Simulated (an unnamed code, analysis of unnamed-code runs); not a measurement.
# U centre (hydride ion on a halide site) in LiF: local vibrational mode against experiment

Aim: the local vibrational mode of the U centre (hydride ion on a halide site) in LiF, to be set beside the measurement. Set-up: PBE, 64-site cell, PBE lattice, 420 eV, k: the single point 1/4 1/4 1/4, no relaxation. The model is a cell of 64 host atoms with 1 F taken out and 1 H put in. The frequencies come from force constants among the defect atom and its neighbours, with the masses of the isotopes named.

Measured beforehand: Threefold local mode of H-: 1024 cm⁻¹, by infrared absorption (4.2-77 K) (quoted in “Electronic Absorption and Internal and External Vibrational Data of Atomic and Molecular Ions Doped in Alkali Halide Crystals (NSRDS-NBS 52)”, 1974, S. C. Jain, A. V. R. Warrier, S. K. Agarwal, quoting earlier work (1969)). Threefold local mode of D-: 746 cm⁻¹, by infrared absorption (4.2-77 K) (quoted in “Electronic Absorption and Internal and External Vibrational Data of Atomic and Molecular Ions Doped in Alkali Halide Crystals (NSRDS-NBS 52)”, 1974, S. C. Jain, A. V. R. Warrier, S. K. Agarwal, quoting earlier work (1969)).

Program: the unnamed code. Level of theory: plane-wave PAW DFT, PBE; single point on the structure as built of a defect supercell. Results are calculated unless marked as measured.

### Step 1. The starting structure

The cell holds 64 atoms: 32 Li, 31 F and 1 H. Its edges and angles: a = 8.134 Å, b = 8.134 Å, c = 8.134 Å, α = 90.0°, β = 90.0°, γ = 90.0°. It derives from LiF (space group Fm-3m). Nearest the centre at fractional (0.250, 0.500, 0.500): H31 at 0.00 Å, Li28 at 2.03 Å, Li12 at 2.03 Å, Li19 at 2.03 Å, Li25 at 2.03 Å, Li57 at 2.03 Å, Li27 at 2.03 Å, F24 at 2.88 Å.

The host's primitive cell comes from a first run (plane-wave PAW DFT, PBE; relaxation of the host's cell and atoms): vectors of 2.876, 2.876 and 2.876 Å. That is 8.41 Å³ an atom, 2.9 % over the diffraction cell's volume. The supercell is built on it.

### Step 2. Single point on the structure as built, charge 0

The atoms are left on the sites where they were put, and the energy is taken there.

relax/input.yaml

```yaml
crystal:
  lattice:
    - [8.1342575, 0.0, 0.0]
    - [0.0, 8.1342575, 0.0]
    - [0.0, 0.0, 8.1342575]
  atoms:
    - { symbol: Li, position: [0.0, 0.0, 0.0] }
    - { symbol: Li, position: [0.0, 0.25, 0.25] }
    - { symbol: Li, position: [0.25, 0.0, 0.25] }
    - { symbol: Li, position: [0.25, 0.25, 0.0] }
    - { symbol: F, position: [0.0, 0.0, 0.25] }
    - { symbol: F, position: [0.0, 0.25, 0.0] }
    - { symbol: F, position: [0.25, 0.0, 0.0] }
    - { symbol: F, position: [0.25, 0.25, 0.25] }
    - { symbol: Li, position: [0.0, 0.0, 0.5] }
    - { symbol: Li, position: [0.0, 0.25, 0.75] }
    - { symbol: Li, position: [0.25, 0.0, 0.75] }
    - { symbol: Li, position: [0.25, 0.25, 0.5] }
    - { symbol: F, position: [0.0, 0.0, 0.75] }
    - { symbol: F, position: [0.0, 0.25, 0.5] }
    - { symbol: F, position: [0.25, 0.0, 0.5] }
    - { symbol: F, position: [0.25, 0.25, 0.75] }
    - { symbol: Li, position: [0.0, 0.5, 0.0] }
    - { symbol: Li, position: [0.0, 0.75, 0.25] }
    - { symbol: Li, position: [0.25, 0.5, 0.25] }
    - { symbol: Li, position: [0.25, 0.75, 0.0] }
    - { symbol: F, position: [0.0, 0.5, 0.25] }
    - { symbol: F, position: [0.0, 0.75, 0.0] }
    - { symbol: F, position: [0.25, 0.5, 0.0] }
    - { symbol: F, position: [0.25, 0.75, 0.25] }
    - { symbol: Li, position: [0.0, 0.5, 0.5] }
    - { symbol: Li, position: [0.0, 0.75, 0.75] }
    - { symbol: Li, position: [0.25, 0.5, 0.75] }
    - { symbol: Li, position: [0.25, 0.75, 0.5] }
    - { symbol: F, position: [0.0, 0.5, 0.75] }
    - { symbol: F, position: [0.0, 0.75, 0.5] }
    - { symbol: H, position: [0.25, 0.5, 0.5] }
    - { symbol: F, position: [0.25, 0.75, 0.75] }
    - { symbol: Li, position: [0.5, 0.0, 0.0] }
    - { symbol: Li, position: [0.5, 0.25, 0.25] }
    - { symbol: Li, position: [0.75, 0.0, 0.25] }
    - { symbol: Li, position: [0.75, 0.25, 0.0] }
    - { symbol: F, position: [0.5, 0.0, 0.25] }
    - { symbol: F, position: [0.5, 0.25, 0.0] }
    - { symbol: F, position: [0.75, 0.0, 0.0] }
    - { symbol: F, position: [0.75, 0.25, 0.25] }
    - { symbol: Li, position: [0.5, 0.0, 0.5] }
    - { symbol: Li, position: [0.5, 0.25, 0.75] }
    - { symbol: Li, position: [0.75, 0.0, 0.75] }
    - { symbol: Li, position: [0.75, 0.25, 0.5] }
    - { symbol: F, position: [0.5, 0.0, 0.75] }
    - { symbol: F, position: [0.5, 0.25, 0.5] }
    - { symbol: F, position: [0.75, 0.0, 0.5] }
    - { symbol: F, position: [0.75, 0.25, 0.75] }
    - { symbol: Li, position: [0.5, 0.5, 0.0] }
    - { symbol: Li, position: [0.5, 0.75, 0.25] }
    - { symbol: Li, position: [0.75, 0.5, 0.25] }
    - { symbol: Li, position: [0.75, 0.75, 0.0] }
    - { symbol: F, position: [0.5, 0.5, 0.25] }
    - { symbol: F, position: [0.5, 0.75, 0.0] }
    - { symbol: F, position: [0.75, 0.5, 0.0] }
    - { symbol: F, position: [0.75, 0.75, 0.25] }
    - { symbol: Li, position: [0.5, 0.5, 0.5] }
    - { symbol: Li, position: [0.5, 0.75, 0.75] }
    - { symbol: Li, position: [0.75, 0.5, 0.75] }
    - { symbol: Li, position: [0.75, 0.75, 0.5] }
    - { symbol: F, position: [0.5, 0.5, 0.75] }
    - { symbol: F, position: [0.5, 0.75, 0.5] }
    - { symbol: F, position: [0.75, 0.5, 0.5] }
    - { symbol: F, position: [0.75, 0.75, 0.75] }
basis:
  ecutwfc: 420
  xc_grid: 2
hamiltonian:
  xc: pbe
kpoints:
  mp_grid: { grid: [1, 1, 1], shift: [0.25, 0.25, 0.25] }
scf:
  occupations: { method: fermi_dirac, width: 0.01 }
  max_iter: 80
output:
  forces: true
checkpoint:
  write: "../relax.run"
  compress: false
  write_wavefunctions: true
  write_every: 100000
```

Started as:

```console
dft run input.yaml --threads 2 --pin off --max-ram 3768MiB --backend cpu --events-out ev --progress --plain --runs-dir out
```

Numbers of over 12 decimals in the logs are rounded to 6 here.

The program printed:

```text
[... repeated set-up lines and file paths are left out, and long positions are rounded to six places ...]
Engine: dft, x86_64-unknown-linux-gnu
Pseudopotentials: kind: paw
Pseudopotential: Li, paw, valence charge 3, recommended cutoff 420 eV (normal), Li.paw
Pseudopotential: F, paw, valence charge 7, recommended cutoff 420 eV (normal), F.paw
Pseudopotential: H, paw, valence charge 1, recommended cutoff 420 eV (normal), H.paw
Functional definition: PBE
  parameter kappa = 0.804
  parameter beta = 0.066725
  exchange = pbe_x(kappa = kappa, mu = beta*pi^2/3)
  correlation = pbe_c(beta = beta)
Crystal: 64 atoms, lattice volume = 538.212 Å³
Basis set: ecut = 420 eV, 10443 PW (Γ), exchange–correlation on 120×120×120 points (8 copies of the dense FFT grid, shifted against one another)
Bands: 221, of which v1, the nominal top of the filled ones, is band 157 counted from 1 (156 counted from 0)
Symmetry: 12 space group operations
k-points: 1
Non-local potential: Li, projectors of the file, l = 0: 3, l = 1: 2, l = 2: 1
Non-local potential: F, projectors of the file, l = 0: 2, l = 1: 2, l = 2: 1
Non-local potential: H, projectors of the file, l = 0: 2, l = 1: 1
PAW form: soft (Blöchl's): semilocal exchange-correlation on the pseudo side does not see the compensation charge
PAW one-centre angular grid: Li, 110 points (default); XC on 64 Gauss nodes
PAW one-centre angular grid: F, 110 points (default); XC on 64 Gauss nodes
PAW one-centre angular grid: H, 110 points (default); XC on 64 Gauss nodes
Initial density: superposition of atomic densities (neutral atoms: chi_scale 0, normalization atom), corrected by the library's trained network
Initial wavefunctions: pseudopotential atomic-orbital guess
Functional: x = pbe(κ = 0.804, μ = 0.219515), c = pbe(β = 0.066725)
SCF iter   1: F=—  HF=-31722.552249 eV  |F-HF|=—  |Δ(HF+E_count)|=         —  Δρ=7.27e-4  dr2=1.94e-3  ethr=1.77e-3  ⟨swp⟩=6.0  Hψ=949  notcnv=0  defer=22
preconditioner: auto → Resta (q_TF=auto, 2.494 Å⁻¹)  ε∞=2.7  [insulator: Δε(μ)=7.265 eV  Ē_g=19.672 eV  σ=0.010 eV  W_gap=1.00  n_scr=146 (ndim 8)  ℏωp=25.3 eV  f_vac=0.000  D(μ)=0.00/eV (n_scr^D=0)  ε∞_Penn≈2.7]
SCF iter   2: F=—  HF=-31722.552191 eV  |F-HF|=—  |Δ(HF+E_count)|=   5.75e-5  Δρ=3.59e-4  dr2=4.33e-4  ethr=6.16e-7  ⟨swp⟩=2.0  Hψ=339  notcnv=0  defer=56
SCF iter   3: F=—  HF=-31722.553265 eV  |F-HF|=—  |Δ(HF+E_count)|=   1.07e-3  Δρ=1.24e-4  dr2=8.95e-5  ethr=1.38e-7  ⟨swp⟩=2.0  Hψ=267  notcnv=0  defer=56
SCF iter   4: F=—  HF=-31722.574240 eV  |F-HF|=—  |Δ(HF+E_count)|=   2.10e-2  Δρ=3.59e-5  dr2=5.62e-6  ethr=2.85e-8  ⟨swp⟩=2.0  Hψ=330  notcnv=0  defer=56
SCF iter   5: F=—  HF=-31722.574243 eV  |F-HF|=—  |Δ(HF+E_count)|=   3.44e-6  Δρ=1.19e-5  dr2=3.86e-7  ethr=1.79e-9  ⟨swp⟩=2.0  Hψ=322  notcnv=0  defer=56
SCF iter   6: F=-31722.574243 eV  HF=-31722.574243 eV  |F-HF|=1.59e-8  |Δ(HF+E_count)|=   5.04e-8  Δρ=5.54e-6  dr2=8.77e-8  ethr=3.18e-11  ⟨swp⟩=20.0  Hψ=1432  notcnv=0
SCF 1 converged in 6 iterations: F = -31722.574243 eV  dr2 = 8.77e-8
  greatest PAW one-centre occupation: 1.000 electrons in one spin orbital (limit 2), on the Li atom at site 51 (counted from 0), in its partial waves of l = 0
SCF converged after 6 iterations
Free energy (F): -31722.574243 eV
Harris-Foulkes:  -31722.574243 eV  (|F-HF|=1.59e-8)
Internal energy: -31722.574243 eV  (E = F + TS)
E sigma→0 (E₀):  -31722.574243 eV
Fermi energy:    6.335934 eV
--- Per-component energies (eV) ---
  E_band       = -3826.257112
  E_kinetic    = 7172.806426
  E_local      = -20635.135500  (includes V_loc(G=0)·N_el)
  E_nonlocal   = 1218.391962
  E_hartree    = 7276.986152
  E_xc         = -2864.015915
  E_vxc        = -3673.619750  (∫ρ·V_xc dr)
  E_paw        = -6895.856585  (= ΣΔE_a)
  E_vpaw       = -2462.745045  (= ΣTr[D̂ρ^β])
  E_aug_tail   = 0.068345  (compensation charges beyond the density's cutoff)
  E_ewald      = -16995.819129
  E_smearing   = -0.000000  (= −TS)
  E_closure    = 0.000000  (closes the sum)
  Σ components = -31722.574243   (vs F -31722.574243, Δ=0.00e0)
--- Forces (eV/Å), atoms counted from 1 ---
  atom   1  Li    -0.00053156     0.00001884     0.00001884
  atom   2  Li     0.00484516     0.00484516     0.00484516
  [... 9 atoms left out ...]
  atom  12  Li    -0.00082519    -0.03318647    -0.00082519
  [... 1 atom left out ...]
  atom  14  F      0.00885824     0.00885824    -0.00025751
  [... 4 atoms left out ...]
  atom  19  Li    -0.00082519    -0.00082519    -0.03318647
  [... 4 atoms left out ...]
  atom  24  F      0.00000000    -0.00892937     0.00892937
  atom  25  Li    -0.03318647    -0.00082519    -0.00082519
  [... 1 atom left out ...]
  atom  27  Li     0.00082519     0.00082519     0.03318647
  atom  28  Li     0.00082519     0.03318647     0.00082519
  [... 1 atom left out ...]
  atom  30  F      0.00892937    -0.00892937     0.00000000
  atom  31  H      0.00000000    -0.00000000     0.00000000
  [... 25 atoms left out ...]
  atom  57  Li     0.03318647     0.00082519     0.00082519
  [... 7 atoms left out ...]
  max |Σ_I F_I| component: 1.04e-17 eV/Å
--- Band table (eV) ---
  k-point 0: bands = ["-40.2997", "-40.2842", "-40.2842", "-40.2805", [... 213 left out ...] "18.2350", "18.2350", "18.3002", "18.4126"]
```

Wall time 4 s (2 threads of Intel Xeon 6975P-C (Granite Rapids), shared host); peak memory 1 GiB; 7.7 s of CPU time.

The run converged, but on settings that a careful run would not use, so its numbers are not the defect's.

### Step 3. Local vibrational modes

A local mode lives on the defect and the atoms next to it, so only the sites listed in the input are displaced, which costs far fewer SCF runs than the whole cell would.

This step: plane-wave PAW DFT, PBE; finite-displacement force constants among the atoms nearest to a defect, the others at rest.

modes/input.yaml

```yaml
crystal:
  lattice:
    - [8.1342575, 0.0, 0.0]
    - [0.0, 8.1342575, 0.0]
    - [0.0, 0.0, 8.1342575]
  atoms:
    - { symbol: Li, position: [0.0, 0.0, 0.0] }
    - { symbol: Li, position: [0.0, 0.25, 0.25] }
[... 5 atom lines left out ...]
    - { symbol: F, position: [0.25, 0.25, 0.25] }
[... 3 atom lines left out ...]
    - { symbol: Li, position: [0.25, 0.25, 0.5] }
[... 6 atom lines left out ...]
    - { symbol: Li, position: [0.25, 0.5, 0.25] }
[... 1 atom line left out ...]
    - { symbol: F, position: [0.0, 0.5, 0.25] }
[... 2 atom lines left out ...]
    - { symbol: F, position: [0.25, 0.75, 0.25] }
    - { symbol: Li, position: [0.0, 0.5, 0.5] }
[... 1 atom line left out ...]
    - { symbol: Li, position: [0.25, 0.5, 0.75] }
    - { symbol: Li, position: [0.25, 0.75, 0.5] }
[... 1 atom line left out ...]
    - { symbol: F, position: [0.0, 0.75, 0.5] }
    - { symbol: H, position: [0.25, 0.5, 0.5] }
[... 25 atom lines left out ...]
    - { symbol: Li, position: [0.5, 0.5, 0.5] }
[... 4 atom lines left out ...]
    - { symbol: F, position: [0.5, 0.75, 0.5] }
[... 1 atom line left out ...]
    - { symbol: F, position: [0.75, 0.75, 0.75] }
basis:
  ecutwfc: 420
  xc_grid: 2
hamiltonian:
  xc: pbe
kpoints:
  mp_grid: { grid: [1, 1, 1], shift: [0.25, 0.25, 0.25] }
scf:
  occupations: { method: fermi_dirac, width: 0.01 }
  max_iter: 80
output: {}
checkpoint:
  read: "../relax.run"
phonons:
  supercell: [1, 1, 1]
  displaced_sites: [11, 18, 24, 26, 27, 30, 56]
```

The program printed:

```text
[...]
Crystal: 64 atoms, lattice volume = 538.212 Å³
Basis set: ecut = 420 eV, 10443 PW (Γ), exchange–correlation on 120×120×120 points (8 copies of the dense FFT grid, shifted against one another)
Bands: 221, of which v1, the nominal top of the filled ones, is band 157 counted from 1 (156 counted from 0)
[... 1 set-up line as in the run before ...]
k-points: 1
[...]
Stability of the state it starts from, as read at its close in the unpolarized treatment: not read negative (Ritz values of 1 − χ₀K, real part plus size of imaginary part, from 1.1 to 2.0, by its mixing steps under the symmetry group of the SCF that read it)
[...]
iter 1 solved again at ethr=2.80e-11 eV; its pass at ethr=3.10e-3 eV (dr2=8.80e-8 eV) is discarded
[...]
force constants formed among 7 of 64 sites (Li 11, Li 18, Li 24, Li 26, Li 27, H 30, Li 56); the other 57 at rest. The modes move the named sites alone.
  the frequencies, the zero-point energy and the sums are of the block with the acoustic sum rule laid on its rows. Row sums over every site: 5.7e-3 eV/Å² at the most
  transpose residual: 2.8e-5 eV/Å²
  largest component of a force at the reference: 3.3e-2 eV/Å on a named site, 8.9e-3 eV/Å on a site at rest
  frequencies among the named sites at Γ of the cell (cm⁻¹): 292.69 292.69 292.83 299.99 299.99 300.01 338.19 338.19 344.18 344.18 344.26 380.01 380.04 380.04 417.46 417.53 417.53 478.08 939.84 939.84 942.06
  unstable modes among the named sites: 0
  frequencies as built, with no sum rule (cm⁻¹): 293.07 293.07 293.21 300.21 300.21 300.23 338.36 338.36 344.50 344.50 344.59 380.28 380.30 380.30 417.72 417.80 417.80 478.20 939.78 939.78 942.01
  zero-point energy: 0.569063 eV/cell   skipped modes (ω ≤ 0): 0
  not written: the harmonic force-constant file, the file of eigenvectors (these modes' are written with the force constants), the density of states and the dispersion, which are of every site
[key lines of the parts left out:]
SCF converged after 5 iterations
Free energy (F): -31722.574243 eV
Fermi energy:    6.335928 eV
```

Wall time 21 s (2 threads); peak memory 1.1 GiB.

The run converged, but on settings that a careful run would not use, so its numbers are not the defect's.

### Step 4. Outcome

This set-up is not sound: atoms left where they were placed, with no relaxation. For the record: Threefold local mode of H-: computed 941 cm⁻¹, measured 1024 cm⁻¹; 83 cm⁻¹ (8 %) below the measurement. Threefold local mode of D-: computed 672 cm⁻¹, measured 746 cm⁻¹; 74 cm⁻¹ (10 %) below the measurement.

[Logs are printed without paths, hosts, clocks, repeated set-up lines and the standing remarks that a program may print on its own settings, such as how far it seeks lower states.]

[Hosts, paths, dates, database ids (printed as entryN), source tags and the programs' standing remarks are cut or masked in the printed files.]

[For some hosts the program warned that the k-mesh of the response run may be too coarse for force constants and the static dielectric constant; such warnings are not shown here.]
